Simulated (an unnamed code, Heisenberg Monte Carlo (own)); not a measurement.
# CrBr2: the spin model worked by hand

Task: from a short table of exchange couplings for CrBr2, derive the molecular field and what follows from it.

Program: the unnamed code. Level of theory: PBEsol with U = 2.1 eV on Cr d; plane-wave spin-polarised DFT, collinear, default PAW files, exchange couplings from one run's states. Results are calculated unless marked as measured.

In doubt: couplings from runs with rigid moments are approximate, which bears on exchange couplings and what follows from them.

## (1) Set-up

Symmetry: P4_2/mnm, No. 136, tetragonal system. The conventional cell has a = 6.742 Å, b = 6.742 Å, c = 3.748 Å, α = 90.00°, β = 90.00°, γ = 90.00°. Cr has 6 Br at 2.55 to 3.03 Å nearest. Nearest to Br lie 3 Cr at 2.55 to 3.03 Å. Farther neighbours and most contacts between anions are not listed.

## (2) What the run gave

input.yaml reads:

```yaml
crystal:
  lattice:
    - [6.741987, 0.0, 0.0]
    - [0.0, 6.741987, 0.0]
    - [0.0, 0.0, 3.748061]
  atoms:
    - { symbol: Cr, position: [0.0, 0.0, 0.0], spin: 3.6 }
    - { symbol: Cr, position: [0.5, 0.5, 0.5], spin: 3.6 }
    - { symbol: Br, position: [0.318019, 0.318019, 0.0] }
    - { symbol: Br, position: [0.681981, 0.681981, 0.0] }
    - { symbol: Br, position: [0.181981, 0.818019, 0.5] }
    - { symbol: Br, position: [0.818019, 0.181981, 0.5] }
magnetization:
  spin_polarized: true
kpoints:
  mp_grid: { grid: [4, 4, 6] }
  band_path:
    path:
      - [0.0, 0.0, 0.0]
      - [0.0, 0.5, 0.0]
      - [0.5, 0.5, 0.0]
      - [0.0, 0.0, 0.0]
      - [0.0, 0.0, 0.5]
      - [0.0, 0.5, 0.5]
      - [0.5, 0.5, 0.5]
    npoints: 11
hamiltonian:
  xc: pbesol
  hubbard:
    sites: [{ species: Cr, l: d, u_eff: 2.1, starting_ns: occupation_matrices }]
    projectors: ortho-atomic
scf:
  occupations: { method: fermi_dirac, width: 0.05 }
  lower_state_search: "off"
output:
  write_bands: true
  eigenstates:
    nscf_kmesh: { grid: [4, 4, 8] }
    top_band: c56
    exchange_couplings: { magnetic: [{ species: Cr }] }
checkpoint:
  read: ground.run
```

Run with:

```sh
$ dft run input.yaml --threads 4 --pin off --max-ram 8192MiB --backend cpu --events-out ev --progress --plain --runs-dir out
```

Numbers of over 12 decimals in the logs are rounded to 6 here.

The log of the run:

```text
[...]
k-point 0 ↑: bands = [... 24 lower, 2.6592, 2.6592, 2.7814, 2.7814, 3.0623, 3.6273, 3.6810, 4.3633, ... 6 higher]
  k-point 1 ↑: bands = [... 24 lower, 2.4556, 2.5764, 3.1877, 3.1877, 3.3414, 3.4367, 3.5379, 4.2350, ... 6 higher]
  k-point 2 ↑: bands = [... 24 lower, 2.5236, 2.6533, 2.7715, 3.2722, 3.5226, 3.5275, 3.5275, 3.7813, ... 6 higher]
  k-point 23 ↓: bands = [... 24 lower, 7.9028, 7.9028, 8.0201, 8.0201, 8.0309, 8.0309, 8.1062, 8.1062, ... 6 higher]
Occupation matrices written to <dir>
[key lines of the parts left out:]
SCF converged after 10 iterations
Magnetization: 8.0000 μB (32.0000 up, 24.0000 down)
Free energy (F): -17645.975768 eV
Fermi energy:    4.877632 eV
```

It took 1.9 min on 4 threads of Arm Neoverse V1, shared host; peak memory 1.4 GiB; 7.5 min of CPU time.

This run about the ferromagnetic state, at constrained moments, gave the couplings below. The convention is E = −Σ J_ij e_i·e_j over ordered pairs of unit vectors, so every pair counts twice and J > 0 favours parallel moments. The Cr atoms that carry the moments see the same couplings, so one of them stands for all; s is +1 for neighbours whose moment is parallel in this state and −1 for opposed ones.

| distance (Å) | neighbours z | s | J (meV) |
| --- | --- | --- | --- |
| 3.75 | 2 | +1 | 1.16 |
| 5.12 | 8 | +1 | 2.73 |
| 6.74 | 4 | +1 | -0.039 |
| 7.37 | 8 | +1 | 0.0687 |
| 7.50 | 2 | +1 | -0.222 |
| 7.71 | 8 | +1 | 0.0583 |

Shells beyond 7.71 Å are left out: from this cut on the running sum stays, over the next shells, within 2.5 % of the sum out to 10.8 Å, so closeness to the program's value is partly built in; the exercise shows the formula.

## (3) The molecular field

In mean field each spin sees h = 2 J₀ m along its own direction, with J₀ = Σ z s J (the 2 comes from counting each pair twice). For classical unit spins m = coth x − 1/x with x = h/k_BT, which is x/3 for small x, so order sets in at k_BT = 2 J₀/3.

| distance (Å) | z × s × J | term (meV) | running J₀ (meV) | 2 J₀/3k_B (K) |
| --- | --- | --- | --- | --- |
| 3.75 | 2 × (+1) × (1.16) | 2.32 | 2.32 | 17.9 |
| 5.12 | 8 × (+1) × (2.73) | 21.8 | 24.2 | 187 |
| 6.74 | 4 × (+1) × (-0.039) | -0.156 | 24.0 | 186 |
| 7.37 | 8 × (+1) × (0.0687) | 0.550 | 24.6 | 190 |
| 7.50 | 2 × (+1) × (-0.222) | -0.444 | 24.1 | 187 |
| 7.71 | 8 × (+1) × (0.0583) | 0.466 | 24.6 | 190 |

With k_B = 0.08617 meV/K: T = 2 × 24.58 / (3 × 0.08617) = 190 K. The program, summing all shells, gives 195 K.

## (4) Energies of other orders

The energy of a collinear order is −Σ z s J a spin, with the signs s of that order. Summed by program over every pair out to 10.8 Å, against the free energies of self-consistent runs at a smearing of 0.05 eV (meV a magnetic atom, above «ferro ++»; q in fractions of the reciprocal vectors of the smallest cell):

| typed order | from the couplings | self-consistent | largest moment (μB) |
| --- | --- | --- | --- |
| antiferro q=(0,1/2,0) +−+− | 23.8 | 23.5 | 3.56 |
| antiferro q=(0,0,1/2) +−+− | 27.7 | 26.0 | 3.55 |
| antiferro +− | 44.9 | 48.0 | 3.54 |

## (5) Results

```json
{"J₀ from the table": "24.6 meV", "mean-field temperature by hand": "190 K", "mean-field temperature of the program": "195 K"}
```

What this shows: The table gives J₀ = 24.6 meV and a mean-field temperature of 190 K, 2.4 % from the program's value. Summed by distance, the neighbours at 5.12 Å support the order most, with 21.8 meV. The couplings miss the energies of the other orders by up to 6 %; leaving out the last 1 Å of pairs moves the sums by up to 0.329 meV. Fluctuations lower the estimate: 144 K by Tyablikov, 145 K by Monte Carlo (own code), smoothed heat-capacity peak and 159 K by its susceptibility peak, against 195 K in mean field.

To bear in mind: In sibling runs with other settings (the kind of rotation, Hund's J and double counting; 2 of 3 at rigid moments) the mean-field temperature, where this order stays the lowest by its couplings, runs from 169 to 179 K; it is not, or not firmly, in 1 (around mean field). This exercise is set only for crystals whose listed pairs give the program's mean-field value within 4 %, so that agreement is no test of the method. Temperatures are for classical spins of fixed length. The cell is a computed entry of a database, at its computed volume; whether it is the phase that this substance takes at low temperature was not checked, so the results belong to this structure alone. The program's own search for lower states was off in the run that this rests on.

[Logs and program files are shortened in this print: banners, set-up blocks, solver, clock and traceback lines can be left out without a mark of their own.]

[Logs are printed without paths, hosts, clocks, repeated set-up lines and the standing remarks that a program may print on its own settings, such as how far it seeks lower states.]

[Hosts, paths, dates, database ids (printed as entryN), source tags and the programs' standing remarks are cut or masked in the printed files.]

[Where a cell is said to come from a database of computed structures, the database is the Materials Project.]
